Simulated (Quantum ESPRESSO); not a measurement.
# The (100) face of fcc Sr (6-atom slab): surface electronic structure, part 3 of 6

Wanted: the bands by layer, the work function or ionisation potential, and valence spectra of the (100) face of fcc Sr (6-atom slab).

Quantum ESPRESSO 7.5; DFT, PBEsol, plane waves, ultrasoft GBRV pseudopotentials, scalar-relativistic.

So far, work function, upper face (eV): step 4 (planar potential and vacuum level) 2.52.

### Step 5. Projected DOS and spectra

projwfc.x splits the states by atom and shell, which the spectra need, since each shell has its own cross section.

Contents of projwfc.in:

```
&projwfc
  prefix = 'pes'
  outdir = './tmp'
  filpdos = 'pes'
  ngauss = 0
  degauss = 0.01102
  DeltaE = 0.05
  Emin = -27.64
  Emax = 14.36
/
```

Run with:

```sh
$ OMP_NUM_THREADS=1 mpirun -n 4 projwfc.x -in projwfc.in > projwfc.out
```

Log:

```text
[banner, memory and clock lines left out]
Program PROJWFC v.7.5 starts

          URL

     ./tmp/pes.save/

     IMPORTANT: XC functional enforced from input :
     Exchange-correlation= PBESOL
                           (   1   4  10   8   0   0   0)
     Any further DFT definition will be discarded
     Please, verify this is what you really want

     Check: negative core charge=   -0.000001

     negative rho (up, down):  3.971E-01 0.000E+00

     Gaussian broadening (read from input): ngauss,degauss=   0    0.011020

     Calling projwave ....
     one sub-group per band group will be used

     linear algebra parallelized on   4 procs

  Problem Sizes
  natomwfc =           78
  nx       =           39
  nbnd     =           48
  nkstot   =           28
  npwx     =         3812
  nkb      =          108

     Atomic states used for projection
     (read from pseudopotential files):

     state #   1: atom   1 (Sr ), wfc  1 (l=0 m= 1)
     state #   2: atom   1 (Sr ), wfc  2 (l=1 m= 1)
     state #   3: atom   1 (Sr ), wfc  2 (l=1 m= 2)
     state #   4: atom   1 (Sr ), wfc  2 (l=1 m= 3)
     state #   5: atom   1 (Sr ), wfc  3 (l=2 m= 1)
     state #   6: atom   1 (Sr ), wfc  3 (l=2 m= 2)
     state #   7: atom   1 (Sr ), wfc  3 (l=2 m= 3)
     state #   8: atom   1 (Sr ), wfc  3 (l=2 m= 4)
     state #   9: atom   1 (Sr ), wfc  3 (l=2 m= 5)
     state #  10: atom   1 (Sr ), wfc  4 (l=0 m= 1)
     state #  11: atom   1 (Sr ), wfc  5 (l=1 m= 1)
     state #  12: atom   1 (Sr ), wfc  5 (l=1 m= 2)
     state #  13: atom   1 (Sr ), wfc  5 (l=1 m= 3)
     state #  14: atom   2 (Sr ), wfc  1 (l=0 m= 1)
     state #  15: atom   2 (Sr ), wfc  2 (l=1 m= 1)
     state #  16: atom   2 (Sr ), wfc  2 (l=1 m= 2)
[...]
state #  71: atom   6 (Sr ), wfc  3 (l=2 m= 2)
     state #  72: atom   6 (Sr ), wfc  3 (l=2 m= 3)
     state #  73: atom   6 (Sr ), wfc  3 (l=2 m= 4)
     state #  74: atom   6 (Sr ), wfc  3 (l=2 m= 5)
     state #  75: atom   6 (Sr ), wfc  4 (l=0 m= 1)
     state #  76: atom   6 (Sr ), wfc  5 (l=1 m= 1)
     state #  77: atom   6 (Sr ), wfc  5 (l=1 m= 2)
     state #  78: atom   6 (Sr ), wfc  5 (l=1 m= 3)

 k =   0.0000000000  0.0000000000  0.0000000000
==== e(   1) =   -34.65396 eV ====
     psi = 0.467*[#   1]+0.467*[#  66]+0.021*[#  24]+0.021*[#  63]+0.006*[#  23]
          +0.006*[#  62]+0.003*[#   5]+0.003*[#  70]
    |psi|^2 = 1.000
==== e(   2) =   -34.65396 eV ====
     psi = 0.467*[#   1]+0.467*[#  66]+0.022*[#  24]+0.022*[#  63]+0.006*[#  23]
          +0.006*[#  62]+0.003*[#   5]+0.003*[#  70]
    |psi|^2 = 1.000
==== e(   3) =   -34.20489 eV ====
     psi = 0.456*[#  27]+0.456*[#  40]+0.019*[#  24]+0.019*[#  63]+0.015*[#  37]
          +0.015*[#  50]+0.006*[#  23]+0.006*[#  62]+0.001*[#  36]+0.001*[#  49]

    |psi|^2 = 1.000
==== e(   4) =   -34.19658 eV ====
     psi = 0.451*[#  27]+0.451*[#  40]+0.017*[#  37]+0.017*[#  50]+0.014*[#  24]
          +0.014*[#  63]+0.008*[#  36]+0.008*[#  49]+0.006*[#  31]+0.006*[#  44]
          +0.002*[#  23]+0.002*[#  62]
    |psi|^2 = 1.000
==== e(   5) =   -34.05228 eV ====
     psi = 0.453*[#  14]+0.453*[#  53]+0.015*[#  11]+0.015*[#  37]+0.015*[#  50]
          +0.015*[#  76]+0.006*[#  10]+0.006*[#  75]+0.006*[#  36]+0.006*[#  49]
          +0.002*[#  18]+0.002*[#  57]
    |psi|^2 = 1.000
==== e(   6) =   -34.05226 eV ====
     psi = 0.453*[#  14]+0.453*[#  53]+0.017*[#  37]+0.017*[#  50]+0.014*[#  11]
          +0.014*[#  76]+0.006*[#  10]+0.006*[#  75]+0.003*[#  18]+0.003*[#  57]
          +0.002*[#  36]+0.002*[#  49]+0.001*[#  23]+0.001*[#  62]+0.001*[#  31]
          +0.001*[#  44]
    |psi|^2 = 1.000
==== e(   7) =   -16.69163 eV ====
     psi = 0.491*[#   2]+0.491*[#  67]+0.004*[#  15]+0.004*[#  54]+0.002*[#  23]
          +0.002*[#  62]+0.002*[#  24]+0.002*[#  63]
    |psi|^2 = 1.000
==== e(   8) =   -16.69163 eV ====
     psi = 0.491*[#   2]+0.491*[#  67]+0.004*[#  15]+0.004*[#  54]+0.002*[#  23]
          +0.002*[#  62]+0.002*[#  24]+0.002*[#  63]
    |psi|^2 = 1.000
==== e(   9) =   -16.57144 eV ====
     psi = 0.244*[#   3]+0.244*[#   4]+0.244*[#  68]+0.244*[#  69]+0.005*[#  12]
          +0.005*[#  13]+0.005*[#  77]+0.005*[#  78]
    |psi|^2 = 1.000
==== e(  10) =   -16.57144 eV ====
     psi = 0.244*[#   3]+0.244*[#   4]+0.244*[#  68]+0.244*[#  69]+0.005*[#  12]
          +0.005*[#  13]+0.005*[#  77]+0.005*[#  78]
    |psi|^2 = 1.000
==== e(  11) =   -16.57143 eV ====
     psi = 0.244*[#   3]+0.244*[#   4]+0.244*[#  68]+0.244*[#  69]+0.005*[#  12]
          +0.005*[#  13]+0.005*[#  77]+0.005*[#  78]
    |psi|^2 = 1.000
==== e(  12) =   -16.57143 eV ====
     psi = 0.244*[#   3]+0.244*[#   4]+0.244*[#  68]+0.244*[#  69]+0.005*[#  12]
          +0.005*[#  13]+0.005*[#  77]+0.005*[#  78]
    |psi|^2 = 1.000
==== e(  13) =   -16.25475 eV ====
     psi = 0.463*[#  28]+0.463*[#  41]+0.026*[#  15]+0.026*[#  54]+0.005*[#  37]
          +0.005*[#  50]+0.002*[#  24]+0.002*[#  63]+0.002*[#  23]+0.002*[#  62]
          +0.001*[#  36]+0.001*[#  49]
    |psi|^2 = 1.000
==== e(  14) =   -16.17777 eV ====
     psi = 0.417*[#  28]+0.417*[#  41]+0.073*[#  15]+0.073*[#  54]+0.004*[#  36]
          +0.004*[#  49]+0.003*[#  23]+0.003*[#  24]+0.003*[#  62]+0.003*[#  63]

    |psi|^2 = 1.000
==== e(  15) =   -16.16734 eV ====
     psi = 0.242*[#  29]+0.242*[#  30]+0.242*[#  42]+0.242*[#  43]+0.005*[#  38]
          +0.005*[#  39]+0.005*[#  51]+0.005*[#  52]+0.003*[#  16]+0.003*[#  17]
          +0.003*[#  55]+0.003*[#  56]
    |psi|^2 = 1.000
==== e(  16) =   -16.16734 eV ====
     psi = 0.242*[#  29]+0.242*[#  30]+0.242*[#  42]+0.242*[#  43]+0.005*[#  38]
          +0.005*[#  39]+0.005*[#  51]+0.005*[#  52]+0.003*[#  16]+0.003*[#  17]
          +0.003*[#  55]+0.003*[#  56]
    |psi|^2 = 1.000
[...]
+0.005*[#  39]+0.005*[#  51]+0.005*[#  52]+0.005*[#  16]+0.005*[#  17]
          +0.005*[#  55]+0.005*[#  56]
[...]
+0.005*[#  39]+0.005*[#  51]+0.005*[#  52]+0.005*[#  16]+0.005*[#  17]
          +0.005*[#  55]+0.005*[#  56]
[...]
+0.004*[#  49]+0.004*[#   2]+0.004*[#  67]+0.003*[#  10]+0.003*[#  75]
          +0.001*[#  11]+0.001*[#  76]
[...]
+0.004*[#  50]+0.003*[#   2]+0.003*[#  67]+0.003*[#  10]+0.003*[#  75]
          +0.001*[#  11]+0.001*[#  76]
[...]
+0.005*[#  26]+0.005*[#  64]+0.005*[#  65]+0.003*[#  29]+0.003*[#  30]
          +0.003*[#  42]+0.003*[#  43]
[...]
+0.005*[#  26]+0.005*[#  64]+0.005*[#  65]+0.003*[#  29]+0.003*[#  30]
          +0.003*[#  42]+0.003*[#  43]
[...]
+0.005*[#  26]+0.005*[#  64]+0.005*[#  65]+0.005*[#  29]+0.005*[#  30]
          +0.005*[#  42]+0.005*[#  43]
[...]
+0.005*[#  42]+0.005*[#  43]
[...]
+0.002*[#  66]
[...]
+0.002*[#  40]+0.002*[#  57]
[...]
+0.001*[#  41]
[...]
+0.003*[#  53]+0.002*[#  28]+0.002*[#  41]
[...]
+0.001*[#  40]+0.001*[#   2]+0.001*[#  67]
[...]
+0.003*[#  37]+0.003*[#  50]+0.001*[#   2]+0.001*[#  67]
[...]
+0.144*[#  73]
[...]
+0.029*[#  47]
[...]
+0.002*[#  66]+0.001*[#  15]+0.001*[#  54]
[...]
+0.008*[#  60]
[...]
+0.087*[#  60]
[...]
+0.004*[#  75]
[...]
+0.054*[#  47]
[...]
+0.058*[#  73]
[...]
+0.052*[#  71]+0.052*[#  72]
[...]
+0.052*[#  71]+0.052*[#  72]
[...]
+0.003*[#  49]+0.001*[#   1]+0.001*[#  66]
[...]
+0.004*[#  36]+0.004*[#  49]+0.002*[#  24]+0.002*[#  63]
[...]
k =   0.0000000000  0.0833333333  0.0000000000
[...]
+0.002*[#  18]+0.002*[#  57]+0.001*[#  23]+0.001*[#  62]
[...]
+0.001*[#  44]
[...]
+0.002*[#  62]+0.001*[#  24]+0.001*[#  63]
[...]
+0.002*[#  62]+0.001*[#  24]+0.001*[#  63]
[...]
+0.004*[#  13]+0.004*[#  77]+0.004*[#  78]
[...]
+0.004*[#  13]+0.004*[#  77]+0.004*[#  78]
[...]
+0.001*[#  49]
[...]
+0.002*[#  24]+0.002*[#  63]+0.002*[#  23]+0.002*[#  62]
[...]
+0.001*[#  49]
[...]
+0.003*[#  29]+0.003*[#  30]+0.003*[#  42]+0.003*[#  43]
[...]
+0.001*[#  26]+0.001*[#  64]+0.001*[#  65]+0.001*[#  67]
[...]
+0.002*[#  76]
[...]
+0.001*[#  54]
[...]
+0.001*[#  32]+0.001*[#  33]+0.001*[#  45]+0.001*[#  46]
[...]
+0.003*[#  31]+0.003*[#  44]+0.001*[#  37]+0.001*[#  50]
[...]
+0.002*[#  34]+0.002*[#  47]+0.001*[#   8]+0.001*[#  73]
[...]
+0.052*[#  71]+0.052*[#  72]+0.005*[#   9]+0.005*[#  74]
[...]
+0.008*[#  48]
[...]
k =   0.0000000000  0.1666666667  0.0000000000
[...]
+0.002*[#  33]+0.002*[#  40]+0.002*[#  45]+0.002*[#  46]
[...]
+0.001*[#  13]+0.001*[#  75]+0.001*[#  77]+0.001*[#  78]
[...]
+0.002*[#   1]+0.002*[#  66]+0.001*[#  36]+0.001*[#  49]
[...]
+0.001*[#  39]+0.001*[#  51]+0.001*[#  52]+0.001*[#  54]
[...]
+0.001*[#   5]+0.001*[#  24]+0.001*[#  63]+0.001*[#  70]
[...]
+0.056*[#  71]+0.056*[#  72]+0.031*[#   9]+0.031*[#  74]
[...]
k =   0.0000000000  0.2500000000  0.0000000000
[...]
k =   0.0000000000  0.3333333333  0.0000000000
[...]
+0.001*[#  55]+0.001*[#  56]
[...]
+0.001*[#  21]+0.001*[#  60]
[...]
+0.007*[#  26]+0.007*[#  64]+0.007*[#  65]
[...]
+0.001*[#  42]+0.001*[#  43]
[...]
+0.001*[#  17]+0.001*[#  55]+0.001*[#  56]
[...]
+0.002*[#  65]+0.001*[#  28]+0.001*[#  41]
[...]
+0.002*[#  66]+0.001*[#  27]+0.001*[#  40]
[...]
+0.001*[#  72]+0.001*[#  28]+0.001*[#  41]
[...]
+0.001*[#  55]+0.001*[#  56]+0.001*[#  67]
[...]
+0.001*[#  41]+0.001*[#   1]+0.001*[#  66]
[...]
+0.004*[#  54]+0.003*[#  10]+0.003*[#  75]
[...]
+0.012*[#
[... cut ...]
#  35]+0.008*[#  48]+0.004*[#  25]+0.004*[#  26]
[...]
+0.001*[#  58]+0.001*[#  59]
[...]
+0.001*[#  64]+0.001*[#  65]
[...]
k =   0.3333333333  0.5000000000  0.0000000000
[...]
+0.002*[#  22]+0.002*[#  61]+0.002*[#  35]+0.002*[#  48]
[...]
+0.002*[#  22]+0.002*[#  61]+0.002*[#  35]+0.002*[#  48]
[...]
+0.001*[#  26]+0.001*[#  63]+0.001*[#  64]+0.001*[#  65]
[...]
+0.001*[#  26]+0.001*[#  63]+0.001*[#  64]+0.001*[#  65]
[...]
+0.002*[#  52]
[...]
+0.002*[#  52]
[...]
+0.001*[#  47]+0.001*[#  48]
[...]
+0.001*[#  47]+0.001*[#  48]
[...]
+0.001*[#  54]
[...]
+0.001*[#  54]
[...]
+0.001*[#  52]
[...]
+0.001*[#  52]
[...]
+0.001*[#   3]+0.001*[#   4]+0.001*[#  68]+0.001*[#  69]
[...]
+0.001*[#   3]+0.001*[#   4]+0.001*[#  68]+0.001*[#  69]
[...]
+0.002*[#  48]
[...]
psi = 0.472*[#  15]+0.472*[#  54]+0.006*[#  24]+0.006*[#  63]+0.004*[#  29]
[...]
+0.002*[#  48]
    |psi|^2 = 1.000
==== e(  25) =     1.62284 eV ====
     psi = 0.105*[#  35]+0.105*[#  48]+0.061*[#  22]+0.061*[#  61]+0.038*[#   9]
[...]
+0.001*[#  30]+0.001*[#  42]+0.001*[#  43]+0.001*[#   8]
    |psi|^2 = 0.997
==== e(  26) =     1.62284 eV ====
     psi = 0.105*[#  35]+0.105*[#  48]+0.061*[#  22]+0.061*[#  61]+0.038*[#   9]
[...]
+0.001*[#  30]+0.001*[#  42]+0.001*[#  43]+0.001*[#   8]
    |psi|^2 = 0.997
==== e(  27) =     1.83471 eV ====
     psi = 0.110*[#  22]+0.110*[#  61]+0.074*[#   9]+0.074*[#  74]+0.034*[#  25]
[...]
|psi|^2 = 0.996
==== e(  28) =     1.83471 eV ====
     psi = 0.110*[#  22]+0.110*[#  61]+0.074*[#   9]+0.074*[#  74]+0.034*[#  25]
[...]
|psi|^2 = 0.996
==== e(  29) =     2.19420 eV ====
     psi = 0.070*[#  35]+0.070*[#  48]+0.066*[#   9]+0.066*[#  74]+0.039*[#  19]
[...]
|psi|^2 = 0.997
==== e(  30) =     2.19420 eV ====
     psi = 0.070*[#  35]+0.070*[#  48]+0.066*[#   9]+0.066*[#  74]+0.039*[#  19]
[...]
|psi|^2 = 0.997
==== e(  31) =     2.53974 eV ====
     psi = 0.087*[#  19]+0.087*[#  20]+0.087*[#  58]+0.087*[#  59]+0.060*[#   9]
[...]
+0.031*[#  45]+0.031*[#  46]+0.017*[#  24]+0.017*[#  63]+0.016*[#  12]
          +0.016*[#  13]+0.016*[#  77]+0.016*[#  78]+0.013*[#  38]+0.013*[#  39]
          +0.013*[#  51]+0.013*[#  52]+0.010*[#   8]+0.010*[#  73]+0.009*[#  34]
          +0.009*[#  47]+0.009*[#  22]+0.009*[#  61]+0.008*[#  10]+0.008*[#  75]
          +0.007*[#   6]+0.007*[#   7]+0.007*[#  36]+0.007*[#  49]+0.007*[#  71]
          +0.007*[#  72]+0.006*[#  37]+0.006*[#  50]+0.002*[#  25]+0.002*[#  26]
          +0.002*[#  64]+0.002*[#  65]+0.002*[#  15]+0.002*[#  54]+0.002*[#  21]
          +0.002*[#  23]+0.002*[#  60]+0.002*[#  62]+0.001*[#  29]+0.001*[#  30]
          +0.001*[#  42]+0.001*[#  43]
    |psi|^2 = 0.997
==== e(  32) =     2.53974 eV ====
     psi = 0.087*[#  19]+0.087*[#  20]+0.087*[#  58]+0.087*[#  59]+0.060*[#
```

It took 3.8 s on 4 MPI ranks of Intel Xeon Platinum 8259CL at 2.50GHz (Skylake/Cascade Lake), shared host.

This step gave:

```
zero of energy                                 : Fermi level
share of occupied states in no projected shell : 5.00e-4 of the occupied states in the window
DOS at the Fermi level                         : 8.127 states/eV/cell
```

The DOS has structure finer than the step of the table below, so its rows give means over 1 eV, whole bins alone (the curve runs from -21.0 to 1.87 eV). Peaks (eV: height): total -19.0: 39.9, -18.5: 63.6, 0.7: 17.1; Sr 4d 0.7: 13.4, 1.8: 11.7; Sr 5p -1.2: 2.01, 0.1: 3.94, 0.7: 3.37, 1.7: 2.35; Sr 5s -1.8: 1.16, -1.2: 1.24, 1.4: 0.501; Sr 4p -19.0: 39.1, -18.5: 62.0.

DOS against E, zero at the Fermi level; means over each step; values in states/eV/cell:

```csv
E (eV),total,Sr 4d,Sr 5p,Sr 5s,Sr 4p
-20,6.3e-4,0,5.2e-6,0,6.2e-4
-19,23.0,0.176,0.290,0.0508,22.5
-18,13.0,0.0960,0.220,0.0254,12.7
-17,0,0,0,0,0
-16,0,0,0,0,0
-15,0,0,0,0,0
-14,0,0,0,0,0
-13,0,0,0,0,0
-12,0,0,0,0,0
-11,0,0,0,0,0
-10,0,0,0,0,0
-9,0,0,0,0,0
-8,0,0,0,0,0
-7,0,0,0,0,0
-6,0,0,0,0,0
-5,0,0,0,0,0
-4,0.0489,1.0e-4,0.00483,0.0439,0
-3,1.29,0.0427,0.415,0.835,0
-2,2.74,0.432,1.26,1.05,0
-1,5.16,2.38,1.71,1.06,0
0,9.03,6.24,2.41,0.343,0
1,12.4,9.90,2.17,0.269,0
```

Simulated valence spectra by photon energy, shown to 13 eV, since a deeper line would dwarf them at some energies; the 100 % can be that line's tail at the edge; this run's widths, added to any smearing of the DOS itself: Gaussian 0.1 eV, Lorentzian 0.05 eV plus 0.08 an eV of depth. The intensity by binding energy, zero at the Fermi level; values in % of the maximum within 13 eV:

```csv
binding energy (eV),21.2 eV,60 eV,150 eV,1486.7 eV,9251.7 eV
-1.0,0.853,3.37,2.00,5.08,5.44
-0.5,2.06,4.66,3.26,6.47,6.63
0.0,65.5,55.3,62.3,61.0,32.2
0.5,99.6,96.6,99.2,97.8,78.5
1.0,66.6,83.9,74.2,81.5,97.4
1.5,29.6,54.2,40.1,53.0,86.8
2.0,14.2,43.3,26.4,40.8,83.6
2.5,6.48,35.8,18.7,32.5,77.2
3.0,2.68,26.9,12.9,24.6,61.9
3.5,0.970,13.9,6.58,14.8,32.5
4.0,0.411,6.37,3.07,9.14,12.7
4.5,0.262,5.49,2.62,8.73,10.3
5.0,0.188,5.45,2.57,9.01,10.1
5.5,0.143,5.64,2.64,9.52,10.3
6.0,0.113,5.95,2.77,10.2,10.9
6.5,0.0918,6.35,2.94,10.9,11.6
7.0,0.0762,6.83,3.16,11.8,12.5
7.5,0.0644,7.40,3.41,12.9,13.5
8.0,0.0551,8.07,3.71,14.1,14.7
8.5,0.0477,8.84,4.06,15.4,16.2
9.0,0.0418,9.74,4.47,17.1,17.8
9.5,0.0368,10.8,4.95,18.9,19.8
10.0,0.0328,12.0,5.52,21.2,22.1
10.5,0.0293,13.5,6.20,23.8,24.8
11.0,0.0264,15.3,7.02,27.0,28.1
11.5,-,17.4,8.01,30.8,32.1
12.0,-,20.1,9.23,35.6,37.0
12.5,-,23.4,10.8,41.5,43.2
```

Maxima picked by a test of local sharpness, so broad peaks and shoulders can be missing; peaks within 0.45 eV of a curve's cut are left out. Valence peaks, by row:

```csv
photon energy (eV),binding energy (eV),height (% of the maximum within 13 eV),main shell,its share (%)
21.2,0.5036,100,Sr 4d,97.18
21.2,0.1536,99.77,Sr 4d,97.47
60,18.75,1350,Sr 4p,99.77
60,0.6536,100,Sr 4d,64.76
150,18.65,617.4,Sr 4p,99.46
150,0.5536,100,Sr 4d,84.94
150,0.1536,94.92,Sr 4d,90.41
1487,18.6,2396,Sr 4p,99.84
1487,0.6036,100,Sr 4d,67.47
1487,0.1536,90.06,Sr 4d,76.17
9252,18.6,2493,Sr 4p,99.86
9252,1.754,89.81,Sr 5s,80.6
9252,1.154,100,Sr 5s,77.17
```

Recipe: projected DOS times atomic cross section and asymmetry factor (linear light, 0° from the polarisation), occupied states only, Fermi edge at 300 K, a Lorentzian width of 0.05 eV growing by 0.08 eV per eV of binding energy, and a resolution of 0.1 eV. Each atom is damped by exp[−depth/(λ cos θ)], θ = 0° from the normal, λ from the universal curve. Curves are cut 10 eV under the photon energy, above any shell that the free atom's threshold puts out of reach, or at the lower edge of the window: 11.2 eV at 21.2 eV, 21.1 eV at 60 eV, 21.1 eV at 150 eV, 21.1 eV at 1486.7 eV and 21.1 eV at 9251.7 eV. Matrix elements of the solid and inelastic losses aren't modelled, nor non-dipole terms, which matter above 3 keV.

Share of each shell in the spectrum's area (%), by photon energy:

```csv
shell,21.2 eV,60 eV,150 eV,1486.7 eV,9251.7 eV
Sr 5s,1.4,2.5,2.2,1.0,3.3
Sr 4p,0.0,94.6,90.3,97.0,96.0
Sr 5p,4.6,0.2,0.6,0.5,0.5
Sr 4d,94.0,2.6,6.9,1.6,0.2
```

At the Fermi level the DOS is 8.13 states/eV a cell, and on the broadened curves Sr 4d holds 58 % of the total there.

(Continued in part 4 of 6.)

[Logs are printed without paths, hosts, clocks, repeated set-up lines and the standing remarks that a program may print on its own settings, such as how far it seeks lower states.]

[Hosts, paths, dates, database ids (printed as entryN), source tags and the programs' standing remarks are cut or masked in the printed files.]

[Maps of the electrostatic potential energy from the unnamed code leave out the sawtooth potential of an applied field or a dipole correction, so their vacuum need not be flat; work functions include it.]
